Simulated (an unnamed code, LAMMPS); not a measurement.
# K+ triflate in vinylene carbonate and dimethyl carbonate and a fluorinated ether (TTE) at 260 K (149 atoms): a short ab initio trajectory

How do the atoms of K+ triflate in vinylene carbonate and dimethyl carbonate and a fluorinated ether (TTE) at 260 K (149 atoms) move, and what local order do they keep?

Main program and level: unnamed code; Kohn-Sham DFT, PBE+D3(BJ), PAW (set soft_2), plane waves.

## 1. Set-up

The cell holds 149 atoms: 35 F, 42 C, 28 O, 42 H, 1 S and 1 K. Cell: a = 12.473 Å, b = 12.473 Å, c = 12.473 Å, α = 90.0°, β = 90.0°, γ = 90.0°. 4 vinylene carbonate, 3 dimethyl carbonate, 4 a fluorinated ether (TTE), 1 K+, 1 triflate placed at random, at 1.48 g/cm³; overlaps pushed apart, then 10 ps at 550 K with Joung-Cheatham ions (J. Phys. Chem. B 112, 9020 (2008)); MMFF94 bonds, angles, torsions, charges and radii (Halgren, J. Comput. Chem. 17, 490 (1996)) in harmonic and 12-6 forms; charges of ions scaled by 0.8. Snapshot after 30 ps at 260 K and fixed volume.

Limits known from the start: The network of contacts between molecules at the start is that of the classical potential that made the cell. The density was typed from a rule of thumb and may lie off the real one at this temperature. Sampling is at Γ alone, for a cell whose shortest periodic width is 12 Å.

## 2. Making the structure

A classical potential makes the cell.

This step: classical MD, Joung-Cheatham ions (J. Phys. Chem. B 112, 9020 (2008)); MMFF94 bonds, angles, torsions, charges and radii (Halgren, J. Comput. Chem. 17, 490 (1996)) in harmonic and 12-6 forms; charges of ions scaled by 0.8 (LAMMPS 22 Jul 2025 - Update 4).

The input, in.lmp:

```
# K+ triflate in vinylene carbonate and dimethyl carbonate and a fluorinated ether (TTE)
units real
atom_style full
boundary p p p
bond_style harmonic
angle_style harmonic
dihedral_style opls
improper_style harmonic
special_bonds lj 0 0 0.5 coul 0 0 0.75
read_data data.lmp
neigh_modify delay 0 every 1 check yes one 4000
comm_modify cutoff 12.0
timestep 0.5
thermo_style custom step time temp pe press density
thermo_modify norm yes
# push overlapping molecules apart
pair_style soft 2.6
pair_coeff * * 0.0
variable a equal ramp(1,60)
fix ad all adapt 1 pair soft a * * v_a
velocity all create 550 50659 mom yes dist gaussian
fix lim all nve/limit 0.03
fix lan all langevin 550 550 50 50660 zero yes
thermo 1000
run 3000 post no
unfix ad
pair_style lj/cut/coul/long 9.0
pair_modify mix arithmetic tail yes
pair_coeff 1 1 0.0801 2.5590   # F
pair_coeff 2 2 0.0678 3.3680   # C
pair_coeff 3 3 0.0763 3.0430   # O
pair_coeff 4 4 0.0216 2.5400   # H
pair_coeff 5 5 0.0678 3.4070   # C
pair_coeff 6 6 0.0763 2.9870   # O
# [... 22 lines left out ...]
compute msd all msd com yes
thermo 7500
fix md all nvt temp 260 260 100
run 30000 post no
print "== T260: mean square displacement over the hold $(c_msd[4]:%.2f) A^2"
unfix md
uncompute msd
write_dump all custom T260.dump id type xs ys zs modify sort id
```

Run with:

```
$ lmp -in in.lmp -log none -nocite
```

Numbers of over 12 decimals in the logs are rounded to 6 here.

Output:

```text
LAMMPS (22 Jul 2025 - Update 4)
Reading data file ...
  orthogonal box = (0 0 0) to (12.47344 12.47344 12.47344)
  149 atoms
  orthogonal box = (0 0 0) to (12.47344 12.47344 12.47344)
  140 bonds
  231 angles
  219 dihedrals
  15 impropers
   Step          Time           Temp          PotEng         Press         Density
         0   0              550            0.54396048    -1554.5394      1.481001
      1000   500            494.14242      1.7419379      10539.434      1.481001
      2000   1000           543.26963      1.9154212      11615.493      1.481001
      3000   1500           540.89697      1.847181       7347.4364      1.481001
PPPM initialization ...
WARNING: System is not charge neutral, net charge = -8e-05
  G vector (1/distance) = 0.30338168
  grid = 8 8 8
  estimated relative force accuracy = 2.8798587e-05
[... 15 lines left out ...]
      2000   1000           509.31234      3.2732324      4597.4236      1.481001
   Step          Time           Temp          PotEng         Press         Density
      2000   1000           509.31234      3.2732324      4597.4236      1.481001
[... 5 lines left out ...]
   Step          Time           Temp          PotEng         Press         Density
[... 4 lines left out ...]
   Step          Time           Temp          PotEng         Press         Density
[... 2 lines left out ...]
     30000   29000          240.16418      2.5685409      4860.6444      1.481001
     37500   36500          278.47835      2.522687      -3351.8156      1.481001
     45000   44000          289.49278      2.4926436     -1174.0067      1.481001
     47000   46000          270.42765      2.5963787      2460.8242      1.481001
== T260: mean square displacement over the hold 8.27 A^2
```

The input also reads data.lmp (atoms, bonds and types; not printed here).

## 3. Single point at the start

The forces at the start show how far the geometry lies from a minimum of this functional.

The input, input.yaml:

```yaml
crystal:
  lattice:
    - [12.47344, 0.0, 0.0]
    - [0.0, 12.47344, 0.0]
    - [0.0, 0.0, 12.47344]
  atoms:
    - { symbol: F, position: [0.63353, 0.48392, 0.97685] }
    - { symbol: C, position: [0.58966, 0.57302, 0.93201] }
    - { symbol: F, position: [0.54961, 0.62736, 0.01998] }
    - { symbol: C, position: [0.50244, 0.5332, 0.85933] }
    - { symbol: F, position: [0.42183, 0.48314, 0.91505] }
    - { symbol: F, position: [0.54366, 0.4601, 0.78627] }
    - { symbol: O, position: [0.45503, 0.61837, 0.79725] }
    - { symbol: C, position: [0.36636, 0.57819, 0.73484] }
    - { symbol: C, position: [0.30852, 0.66404, 0.66989] }
    - { symbol: F, position: [0.2068, 0.63269, 0.65398] }
    - { symbol: F, position: [0.35432, 0.6767, 0.56687] }
    - { symbol: C, position: [0.31176, 0.77381, 0.72856] }
    - { symbol: F, position: [0.26576, 0.76406, 0.82778] }
    - { symbol: F, position: [0.25928, 0.85775, 0.68269] }
    - { symbol: H, position: [0.64811, 0.62267, 0.89483] }
    - { symbol: H, position: [0.40428, 0.51999, 0.6804] }
    - { symbol: H, position: [0.31271, 0.53583, 0.78633] }
    - { symbol: H, position: [0.39021, 0.80633, 0.74152] }
    - { symbol: F, position: [0.19161, 0.82704, 0.06394] }
    - { symbol: C, position: [0.27367, 0.9066, 0.06273] }
    - { symbol: F, position: [0.26521, 0.95454, 0.96451] }
    - { symbol: C, position: [0.37934, 0.85757, 0.07668] }
    - { symbol: F, position: [0.39868, 0.77627, 0.00562] }
    - { symbol: F, position: [0.38552, 0.8111, 0.17138] }
    - { symbol: O, position: [0.4643, 0.92806, 0.07629] }
    - { symbol: C, position: [0.56166, 0.87174, 0.08385] }
    - { symbol: C, position: [0.62488, 0.86608, 0.98058] }
    - { symbol: F, position: [0.56525, 0.82869, 0.90102] }
    - { symbol: F, position: [0.69946, 0.78692, 0.99856] }
    - { symbol: C, position: [0.68403, 0.97349, 0.95901] }
    - { symbol: F, position: [0.61212, 0.05504, 0.95378] }
    - { symbol: F, position: [0.73572, 0.97221, 0.85956] }
    [... 111 atom lines left out ...]
    - { symbol: O, position: [0.36098, 0.06858, 0.48738] }
    - { symbol: C, position: [0.41937, 0.87842, 0.42536] }
    - { symbol: F, position: [0.33374, 0.81154, 0.42374] }
    - { symbol: F, position: [0.4935, 0.82524, 0.36813] }
    - { symbol: F, position: [0.45186, 0.87163, 0.52782] }
    - { symbol: K, position: [0.42266, 0.18752, 0.20603] }
kpoints:
  mp_grid: { grid: [1, 1, 1] }
hamiltonian:
  xc: pbe
  dispersion: d3bj
scf:
  occupations: { method: gaussian, width: 0.05 }
output:
  forces: true
  stress: true
```

Run with:

```
$ dft run input.yaml --threads 4 --pin off --max-ram 8192MiB --backend cpu --events-out ev --progress --plain --runs-dir out
```

Output:

```text
Engine: dft, aarch64-unknown-linux-gnu
Pseudopotentials: kind: paw
Pseudopotential: F, paw, valence charge 7, recommended cutoff 420 eV (normal), F.paw
Pseudopotential: C, paw, valence charge 4, recommended cutoff 420 eV (normal), C.paw
Pseudopotential: O, paw, valence charge 6, recommended cutoff 420 eV (normal), O.paw
Pseudopotential: H, paw, valence charge 1, recommended cutoff 420 eV (normal), H.paw
Pseudopotential: S, paw, valence charge 6, recommended cutoff 420 eV (normal), S.paw
Pseudopotential: K, paw, valence charge 9, recommended cutoff 420 eV (normal), K.paw
Functional definition: PBE
  parameter kappa = 0.804
  parameter beta = 0.066725
  exchange = pbe_x(kappa = kappa, mu = beta*pi^2/3)
  correlation = pbe_c(beta = beta)
Crystal: 149 atoms, lattice volume = 1940.701 Å³
Basis set: ecut = 420 eV, 37993 PW (Γ), exchange–correlation on 180×180×180 points (8 copies of the dense FFT grid, shifted against one another)
Bands: 468, of which v1, the nominal top of the filled ones, is band 319 counted from 1 (318 counted from 0)
Symmetry: 1 space group operations
Space group: P1 (ITA 1), of the structure as read, at distance tolerance 1.2e-4 Å
k-points: 1
Non-local potential: F, projectors of the file, l = 0: 2, l = 1: 2, l = 2: 1
Non-local potential: C, projectors of the file, l = 0: 2, l = 1: 2, l = 2: 1
Non-local potential: O, projectors of the file, l = 0: 2, l = 1: 2, l = 2: 1
Non-local potential: H, projectors of the file, l = 0: 2, l = 1: 1
Non-local potential: S, projectors of the file, l = 0: 2, l = 1: 2, l = 2: 2
Non-local potential: K, projectors of the file, l = 0: 3, l = 1: 2, l = 2: 2
PAW form: soft (Blöchl's): semilocal exchange-correlation on the pseudo side does not see the compensation charge
PAW one-centre angular grid: F, 110 points (default); XC on 64 Gauss nodes
PAW one-centre angular grid: C, 110 points (default); XC on 64 Gauss nodes
PAW one-centre angular grid: O, 110 points (default); XC on 64 Gauss nodes
PAW one-centre angular grid: H, 110 points (default); XC on 64 Gauss nodes
PAW one-centre angular grid: S, 110 points (default); XC on 64 Gauss nodes
PAW one-centre angular grid: K, 110 points (default); XC on 64 Gauss nodes
Initial density: superposition of atomic densities (neutral atoms: chi_scale 0, normalization atom), corrected by the library's trained network
Initial wavefunctions: pseudopotential atomic-orbital guess
Functional: x = pbe(κ = 0.804, μ = 0.219515), c = pbe(β = 0.066725)
SCF iter   1: F=—  HF=-57792.353420 eV  |F-HF|=—  |Δ(HF+E_count)|=         —  Δρ=6.18e-3  dr2=7.71e-1  ethr=1.77e-3  ⟨swp⟩=5.0  Hψ=1975  notcnv=0  defer=115
preconditioner: auto → Resta (q_TF=auto, 2.267 Å⁻¹)  ε∞=2.5  [insulator: Δε(μ)=4.336 eV  Ē_g=16.901 eV  σ=0.050 eV  W_gap=1.00  n_scr=388 (ndim 8)  ℏωp=20.7 eV  f_vac=0.337  D(μ)=0.00/eV (n_scr^D=0)  ε∞_Penn≈2.5]
SCF iter   2: F=—  HF=-57792.189115 eV  |F-HF|=—  |Δ(HF+E_count)|=   1.64e-1  Δρ=3.36e-3  dr2=1.81e-1  ethr=1.21e-4  ⟨swp⟩=2.0  Hψ=810  notcnv=0  defer=140
SCF iter   3: F=—  HF=-57792.170160 eV  |F-HF|=—  |Δ(HF+E_count)|=   1.90e-2  Δρ=1.53e-3  dr2=6.22e-2  ethr=2.83e-5  ⟨swp⟩=3.0  Hψ=621  notcnv=0  defer=42
automatic band count: iteration 3 solves 370 bands in place of 468: the levels show a gap, and the empty bands left out lie too high to hold charge; the band table lists the bands solved (type scf.n_extra_bands for more)
SCF iter   4: F=—  HF=-57792.160540 eV  |F-HF|=—  |Δ(HF+E_count)|=   9.62e-3  Δρ=5.88e-4  dr2=8.16e-3  ethr=9.75e-6  ⟨swp⟩=3.0  Hψ=602  notcnv=0  defer=42
SCF iter   5: F=—  HF=-57792.158939 eV  |F-HF|=—  |Δ(HF+E_count)|=   1.60e-3  Δρ=2.91e-4  dr2=1.79e-3  ethr=1.28e-6  ⟨swp⟩=2.0  Hψ=702  notcnv=0  defer=43
SCF iter   6: F=—  HF=-57792.158477 eV  |F-HF|=—  |Δ(HF+E_count)|=   4.61e-4  Δρ=9.54e-5  dr2=1.87e-4  ethr=2.80e-7  ⟨swp⟩=2.0  Hψ=605  notcnv=0  defer=43
SCF iter   7: F=—  HF=-57792.158469 eV  |F-HF|=—  |Δ(HF+E_count)|=   8.33e-6  Δρ=6.07e-5  dr2=6.34e-5  ethr=2.93e-8  ⟨swp⟩=3.0  Hψ=608  notcnv=0  defer=43
SCF iter   8: F=—  HF=-57792.162635 eV  |F-HF|=—  |Δ(HF+E_count)|=   4.17e-3  Δρ=1.89e-5  dr2=7.03e-6  ethr=9.94e-9  ⟨swp⟩=3.0  Hψ=754  notcnv=0  defer=43
SCF iter   9: F=—  HF=-57792.162634 eV  |F-HF|=—  |Δ(HF+E_count)|=   1.10e-6  Δρ=7.66e-6  dr2=1.21e-6  ethr=1.10e-9  ⟨swp⟩=3.0  Hψ=606  notcnv=0  defer=43
SCF iter  10: F=—  HF=-57792.162634 eV  |F-HF|=—  |Δ(HF+E_count)|=   2.41e-7  Δρ=3.49e-6  dr2=2.38e-7  ethr=1.90e-10  ⟨swp⟩=3.0  Hψ=642  notcnv=0  defer=43
SCF iter  11: F=-57792.162634 eV  HF=-57792.162634 eV  |F-HF|=1.10e-8  |Δ(HF+E_count)|=   3.86e-8  Δρ=1.14e-6  dr2=2.98e-8  ethr=1.57e-11  ⟨swp⟩=5.0  Hψ=1237  notcnv=0
SCF 1 converged in 11 iterations: F = -57792.162634 eV  dr2 = 2.98e-8
  greatest PAW one-centre occupation: 0.987 electrons in one spin orbital (limit 2), on the K atom at site 148 (counted from 0), in its partial waves of l = 0
SCF converged after 11 iterations
Free energy (F): -57792.162634 eV
Harris-Foulkes:  -57792.162634 eV  (|F-HF|=1.10e-8)
Internal energy: -57792.162634 eV  (E = F + TS)
E sigma→0 (E₀):  -57792.162634 eV
Fermi energy:    2.061088 eV
--- Per-component energies (eV) ---
  E_band       = -6282.691885
  E_kinetic    = 16858.811421
  E_local      = -80287.486419  (includes V_loc(G=0)·N_el)
  E_nonlocal   = 5156.527979
  E_hartree    = 32514.259505
  E_xc         = -7431.350587
  E_vxc        = -9381.301938  (∫ρ·V_xc dr)
  E_paw        = -17019.397714  (= ΣΔE_a)
  E_vpaw       = -3657.834975  (= ΣTr[D̂ρ^β])
  E_aug_tail   = 0.083282  (compensation charges beyond the density's cutoff)
  E_ewald      = -7576.487351
  E_disp       = -7.122749  (pairwise vdW)
  E_smearing   = -0.000000  (= −TS)
  E_closure    = 0.000000  (closes the sum)
  Σ components = -57792.162634   (vs F -57792.162634, Δ=0.00e0)
--- Forces (eV/Å), atoms counted from 1 ---
  atom   1  F      0.72963710    -0.56708170    -0.32447279
  atom   2  C     -0.45680622    -0.29028322     2.22560568
  atom   3  F     -0.31836374    -0.04239871    -0.92743982
  atom   4  C     -2.63089723     1.09593104    -2.77987984
  atom   5  F      0.90115365    -0.23957112     0.02134494
  atom   6  F      0.06173529     0.05031102     0.89231903
  atom   7  O      0.68440512    -0.82387951     1.89195663
  atom   8  C      1.45999274    -0.63162062    -0.77085633
  atom   9  C      0.93041615     0.81896075    -0.50233215
  atom  10  F     -0.66285214    -0.19318453    -0.10451988
  atom  11  F     -0.54470725    -0.39704339     1.47132650
  atom  12  C     -0.13083608     0.92528589     0.78513058
  atom  13  F     -0.20732304    -0.73393813     0.04666165
  atom  14  F     -0.73298475    -0.22719671    -1.10589651
[...]
atom 148  F     -0.14633462     0.77721290     0.49454202
  atom 149  K      0.02694119     0.47985450    -0.33213697
  max |Σ_I F_I| component: 4.79e-5 eV/Å
--- Stress (GPa, compression-positive) ---
        2.789988      -0.043335      -0.075882
       -0.043335      -0.186352       0.336730
       -0.075882       0.336730       2.440204
  P = ⅓ Tr σ = 1.6813 GPa (16.813 kbar)
```

Wall time 22 s (4 threads of Arm Neoverse V2, shared host); peak memory 2.7 GiB.

Read from the output:

- free energy: -57792.1626 eV
- free energy per atom: -387.8669 eV/atom
- SCF cycles: 11
- pressure: 1.681 GPa
- r.m.s. force component: 1.01 eV/Å
- longest force: 5.393 eV/Å
- Fermi energy: 2.061 eV

The r.m.s. force component of 1.0 eV/Å and the pressure of 1.7 GPa set the starting point.

Neighbours are counted within 1.82 Å (C-C), 1.34 Å (C-H), 1.62 Å (C-F), 1.73 Å (C-O), 2.17 Å (C-S), 3.38 Å (O-K), 1.88 Å (O-S).

Length of the force by element and coordination:

| element | coordination | atoms | mean length of the force (eV/Å) | spread | least | most |
| --- | --- | --- | --- | --- | --- | --- |
| C | all | 42 | 2.26 | 1.12 | 0.300 | 5.39 |
| C | 3 | 15 | 2.66 | 1.25 | 0.858 | 5.39 |
| C | 4 | 27 | 2.03 | 0.963 | 0.300 | 3.98 |
| F | all | 35 | 1.11 | 0.532 | 0.252 | 3.10 |
| H | all | 42 | 0.909 | 0.403 | 0.237 | 2.32 |
| K | all | 1 | 0.584 | 0 | 0.584 | 0.584 |
| O | all | 28 | 1.66 | 0.615 | 0.683 | 3.24 |
| O | 1 | 4 | 1.64 | 0.779 | 0.808 | 2.61 |
| O | 2 | 24 | 1.66 | 0.583 | 0.683 | 3.24 |
| S | all | 1 | 2.71 | 0 | 2.71 | 2.71 |

(Part 1 of 3 ends here.)

[Logs are printed without paths, hosts, clocks, repeated set-up lines and the standing remarks that a program may print on its own settings, such as how far it seeks lower states.]

[Hosts, paths, dates, database ids (printed as entryN), source tags and the programs' standing remarks are cut or masked in the printed files.]

[The MMFF94 radii named for the starting cell were scaled by 0.96; in molecules described by MMFF94, hydrogen bound to N, O or S took a small fixed 12-6 site in their place.]
